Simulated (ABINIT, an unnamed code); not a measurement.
# Ba2H6Ru (Fm-3m): bands and cutoff in G0W0 with ABINIT, part 2 of 2

What does each rung of G0W0 on Ba2H6Ru (Fm-3m) buy?

ABINIT 10.8.3; LDA and many-body steps on it, plane waves. Known limits of the many-body steps: not at the basis limit; no spin polarisation; d states lean on the start; no spin-orbit coupling; coarse k mesh.

So far. Step 3 (Screening, 2×2×2 mesh, 47 bands, screening to 62.6 eV): Local fields lower ε∞ by 18 %. On a Γ-centred mesh this coarse the value itself is usually too large, while a short band sum pulls it down. Step 4 (47 bands, 62.6 eV): The gap on the mesh goes from 1.68 eV to 2.56 eV, a correction of +0.89 eV.

### 6. 107 bands, 114.3 eV

This step: G0W0 on LDA, plane waves, norm-conserving pseudopotentials.

run.abi reads:

```
acell 3*1.0 Angstrom
rprim 
  -0.000000000000 4.033653720000 4.033653720000
  4.033653720000 0.000000000000 4.033653720000
  4.033653720000 4.033653720000 0.000000000000
ntypat 3
znucl 56 1 44
natom 9
typat 1 1 2 2 2 2 2 2 3
xred 
  0.750000000000 0.750000000000 0.750000000000
  0.250000000000 0.250000000000 0.250000000000
  0.785767060000 0.785767060000 0.214232940000
  0.214232940000 0.785767060000 0.214232940000
  0.785767060000 0.214232940000 0.214232940000
  0.214232940000 0.214232940000 0.785767060000
  0.785767060000 0.214232940000 0.785767060000
  0.214232940000 0.785767060000 0.785767060000
  0.000000000000 0.000000000000 0.000000000000
pp_dirpath "pseudos"
pseudos "Ba.upf, H.upf, Ru.upf"
ecut 40
ngkpt 2 2 2
nshiftk 1
shiftk 0 0 0
kptopt 1
chksymbreak 0
istwfk *1
occopt 1
irdwfk 1
optdriver 4
nband 107
gwcalctyp 0
ecutsigx 40
symsigma 1
nkptgw 2
kptgw 
  0.0000000000 0.0000000000 0.0000000000
  0.5000000000 0.5000000000 0.0000000000
bdgw 
  19 23
  20 23
ecuteps 4.2
irdscr 1
ppmodel 1
indata_prefix "in"
outdata_prefix "out"
tmpdata_prefix "tmp"
```

The run is started by

```
$ OMP_NUM_THREADS=1 mpirun -n 4 abinit run.abi > log
```

Numbers of over 12 decimals in the logs are rounded to 6 here.

The log of the run:

```text
.Version 10.8.3 of ABINIT. v10.8.2 released Aug 2026.

 Symmetries : space group Fm -3 m (#225); Bravais cF (face-center cubic)
[... echo of the input left out ...]
== DATASET  1 ==================================================================
-   mpi_nproc: 4, omp_nthreads: 1 (-1 if OMP is not activated)

--- !DatasetInfo
iteration_state: {dtset: 1, }
dimensions: {natom: 9, nkpt: 3, mband: 107, nsppol: 1, nspinor: 1, nspden: 1, mpw: 10777, }
cutoff_energies: {ecut:  40.0, pawecutdg:  -1.0, }
electrons: {nelect:   4.20000000E+01, charge:   0.00000000E+00, occopt:   1.00000000E+00, tsmear:   1.00000000E-02, }

 SIGMA: Calculation of the GW corrections

 Based on a program developped by R.W. Godby, V. Olevano, G. Onida, and L. Reining.
 Incorporated in ABINIT by V. Olevano, G.-M. Rignanese, and M. Torrent.
.Using double precision arithmetic ; gwpc =  8

[... cell and pseudopotentials left out ...]
--------------------------------------------------------------------------------

 ==== K-mesh for the wavefunctions ====
 Number of points in the irreducible wedge :     3
[... list of points left out ...]
 Together with 48 symmetry operations and time-reversal symmetry
 yields     8 points in the full Brillouin Zone.

 ==== Q-mesh for screening function ====
 Number of points in the irreducible wedge :     3
[... list of points left out ...]
 Together with 48 symmetry operations and time-reversal symmetry
 yields     8 points in the full Brillouin Zone.

 vcoul_init : cutoff-mode = AUXILIARY_FUNCTION
 q-points for optical limit:   1
     1)      0.000010    0.000020    0.000030
 setmesh: FFT mesh size selected  =    64x   64x   64
          total number of points  =       262144

 Number of electrons calculated from density =   42.0000; Expected =   42.0000
[...]
number of omega for Sigma on real axis              0
 max omega for Sigma on real axis  [eV]           0.00
 zcut for avoiding poles [eV]                     0.10

 EPSILON^-1 parameters (SCR file):
 dimension of the eps^-1 matrix on file            339
 dimension of the eps^-1 matrix used               339
 number of plane-waves for wavefunctions         10777
 number of bands                                   107
 number of q-points in IBZ                           3
 number of frequencies                               2
 number of real frequencies                          1
 number of imag frequencies                          1

 matrix elements of self-energy operator (all in [eV])

 Perturbative Calculation

--- !SelfEnergy_ee
iteration_state: {dtset: 1, }
kpoint     : [   0.000,    0.000,    0.000, ]
spin       : 1
KS_gap     :    2.653
QP_gap     :    3.714
Delta_QP_KS:    1.061
data: !SigmaeeData |
     Band     E0 <VxcDFT>   SigX SigC(E0)      Z dSigC/dE  Sig(E)    E-E0       E
       19   4.457 -18.832 -22.132   3.907   0.769  -0.301 -18.365   0.467   4.923
       20   4.457 -18.832 -22.132   3.907   0.769  -0.301 -18.365   0.467   4.923
       21   4.457 -18.832 -22.132   3.907   0.769  -0.301 -18.365   0.467   4.923
[...]
--- !SelfEnergy_ee
iteration_state: {dtset: 1, }
kpoint     : [   0.500,    0.500,    0.000, ]
spin       : 1
KS_gap     :    1.908
QP_gap     :    2.805
Delta_QP_KS:    0.897
data: !SigmaeeData |
     Band     E0 <VxcDFT>   SigX SigC(E0)      Z dSigC/dE  Sig(E)    E-E0       E
[...]
22   6.133 -12.695  -8.180  -2.901   0.819  -0.221 -11.372   1.323   7.455
       23   6.782  -9.396  -4.515  -3.443   0.835  -0.198  -8.195   1.201   7.983

== END DATASET(S) ==============================================================
================================================================================

 -outvars: echo values of variables after computation  --------
           etotal      0.0000000000E+00
            nband         107
             nkpt           3
          spgroup         225
 [... the other variables as echoed above ...]

 Calculation completed.
```

Numbers from this step:

```
G0W0 gap on the points computed              : 2.532 eV
starting gap on the mesh                     : 1.676 eV
k of the valence top                         : 0, 0, 0
k of the conduction bottom                   : 0.5, 0.5, 0
Z at the valence top                         : 0.769
Z at the conduction bottom                   : 0.819
least direct G0W0 gap on the computed points : 2.805 eV
```

Against G0W0 in ABINIT (2×2×2 mesh, 47 bands, screening to 62.6 eV, Godby-Needs plasmon pole), the gap moves by −0.030 eV.

### 7. Screening, 2×2×2 mesh, 234 bands, screening to 176.9 eV

This step: RPA screening on LDA, plane waves, norm-conserving pseudopotentials.

Changes to run.abi since step 6:

```diff
@@ -30,17 +30,8 @@
 irdwfk 1
-optdriver 4
-nband 107
-gwcalctyp 0
-ecutsigx 40
-symsigma 1
-nkptgw 2
-kptgw 
-  0.0000000000 0.0000000000 0.0000000000
-  0.5000000000 0.5000000000 0.0000000000
-bdgw 
-  19 23
-  20 23
-ecuteps 4.2
-irdscr 1
-ppmodel 1
+optdriver 3
+nband 234
+ecuteps 6.5
+inclvkb 2
+awtr 1
+symchi 1
 indata_prefix "in"
```

The log of the run:

```text
.Version 10.8.3 of ABINIT. v10.8.2 released Aug 2026.

 Symmetries : space group Fm -3 m (#225); Bravais cF (face-center cubic)
[... echo of the input left out ...]
== DATASET  1 ==================================================================
-   mpi_nproc: 4, omp_nthreads: 1 (-1 if OMP is not activated)

--- !DatasetInfo
iteration_state: {dtset: 1, }
dimensions: {natom: 9, nkpt: 3, mband: 234, nsppol: 1, nspinor: 1, nspden: 1, mpw: 10777, }
cutoff_energies: {ecut:  40.0, pawecutdg:  -1.0, }
[...]
--------------------------------------------------------------------------------
[... chi0 elements left out ...]
 For q-point:  0.000010 0.000020 0.000030
  dielectric constant =   4.6596
  dielectric constant without local fields =   5.7245

  Average fulfillment of the sum rule on Im[epsilon] for q-point    1 :     83.82  [%]
[... wings left out ...]
  q-point number  2        q = ( 0.500000, 0.000000, 0.000000) [r.l.u.]
--------------------------------------------------------------------------------
[... chi0 elements left out ...]
  Average fulfillment of the sum rule on Im[epsilon] for q-point    2 :     88.06  [%]

 [... 1 further q-points ...]
```

This step gave:

```
ε∞ with local fields, on this mesh, along the program's q direction : 4.660
the same without local fields                                       : 5.724
plasma frequency                                                    : 21.00 eV
plane waves in the screening matrix                                 : 725
```

### 8. 234 bands, 176.9 eV

This step: G0W0 on LDA, plane waves, norm-conserving pseudopotentials.

Changes to run.abi since step 7:

```diff
@@ -30,8 +30,17 @@
 irdwfk 1
-optdriver 3
+optdriver 4
 nband 234
+gwcalctyp 0
+ecutsigx 40
+symsigma 1
+nkptgw 2
+kptgw 
+  0.0000000000 0.0000000000 0.0000000000
+  0.5000000000 0.5000000000 0.0000000000
+bdgw 
+  19 23
+  20 23
 ecuteps 6.5
-inclvkb 2
-awtr 1
-symchi 1
+irdscr 1
+ppmodel 1
 indata_prefix "in"
```

The log of the run:

```text
.Version 10.8.3 of ABINIT. v10.8.2 released Aug 2026.

 Symmetries : space group Fm -3 m (#225); Bravais cF (face-center cubic)
[... echo of the input left out ...]
== DATASET  1 ==================================================================
-   mpi_nproc: 4, omp_nthreads: 1 (-1 if OMP is not activated)

--- !DatasetInfo
iteration_state: {dtset: 1, }
dimensions: {natom: 9, nkpt: 3, mband: 234, nsppol: 1, nspinor: 1, nspden: 1, mpw: 10777, }
cutoff_energies: {ecut:  40.0, pawecutdg:  -1.0, }
[...]
Band     E0 <VxcDFT>   SigX SigC(E0)      Z dSigC/dE  Sig(E)    E-E0       E
[...]
22   6.133 -12.695  -8.180  -3.203   0.815  -0.227 -11.626   1.069   7.202
       23   6.782  -9.396  -4.515  -3.734   0.832  -0.201  -8.441   0.955   7.737

== END DATASET(S) ==============================================================
================================================================================

 -outvars: echo values of variables after computation  --------
           etotal      0.0000000000E+00
            nband         234
             nkpt           3
          spgroup         225
 [... the other variables as echoed above ...]

 Calculation completed.
```

Numbers from this step:

```yaml
g0w0_gap_on_the_points_computed: 2.602 eV
starting_gap_on_the_mesh: 1.676 eV
k_of_the_valence_top: 0, 0, 0
k_of_the_conduction_bottom: 0.5, 0.5, 0
least_direct_g0w0_gap_on_the_computed_points: 2.864 eV
```

Against G0W0 in ABINIT (2×2×2 mesh, 107 bands, screening to 114.3 eV, Godby-Needs plasmon pole), the gap moves by +0.070 eV.

### 9. The runs together

```csv
run,mesh,bands,screening cutoff (eV),DFT gap (eV),gap on the mesh (eV),direct (eV),ε∞ used
"47 bands, 62.6 eV",2×2×2,47,62.6,1.676,2.562,2.822,4.63
"107 bands, 114.3 eV",2×2×2,107,114.3,1.676,2.532,2.805,4.66
"234 bands, 176.9 eV",2×2×2,234,176.9,1.676,2.602,2.864,4.66
```

### 10. Outcome

```yaml
47_bands_62p6_ev: 2.562 eV
107_bands_114p3_ev: 2.532 eV
234_bands_176p9_ev: 2.602 eV
known_limits: not at the basis limit; no spin polarisation; d states lean on the start; no spin-orbit coupling; coarse k mesh
```

**Reading.** From the first rung to the last the gap moves by +0.04 eV. The gap turns back along the series, so no limit is drawn from it. In the G0W0 runs levels were corrected at 2 k points alone, so a gap called «on the mesh» is the least over those, and an edge elsewhere would be missed. The 2×2×2 mesh is coarse for this cell, which bears on the long-range parts of exchange and screening. The runs have no spin polarisation. For a closed low-spin shell that is the natural state; where a d or f shell is open it is a constraint, and the gap is then not the crystal's own. With d states at the gap, one-shot GW leans hard on its start. The many-body steps are scalar-relativistic: spin-orbit coupling is not in them.

[Paths, hosts, dates, memory and timing lines, banners, echoed tables and standing remarks are left out of the program output.]

[Logs are printed without paths, hosts, clocks, repeated set-up lines and the standing remarks that a program may print on its own settings, such as how far it seeks lower states.]

[Runs of the session that timed out or met a known fault of the program may be left out.]

[Hosts, paths, dates, database ids (printed as entryN), source tags and the programs' standing remarks are cut or masked in the printed files.]

[G0W0 gaps are taken among the corrected bands and points alone; a level outside them can change the order at an edge.]

[Where the unnamed code stands beside ABINIT at settings called matched, ABINIT's density can come from a denser mesh and the files from another edition; pairs whose starting gaps differed by over 0.03 eV were left out, so agreement reads better than it is.]
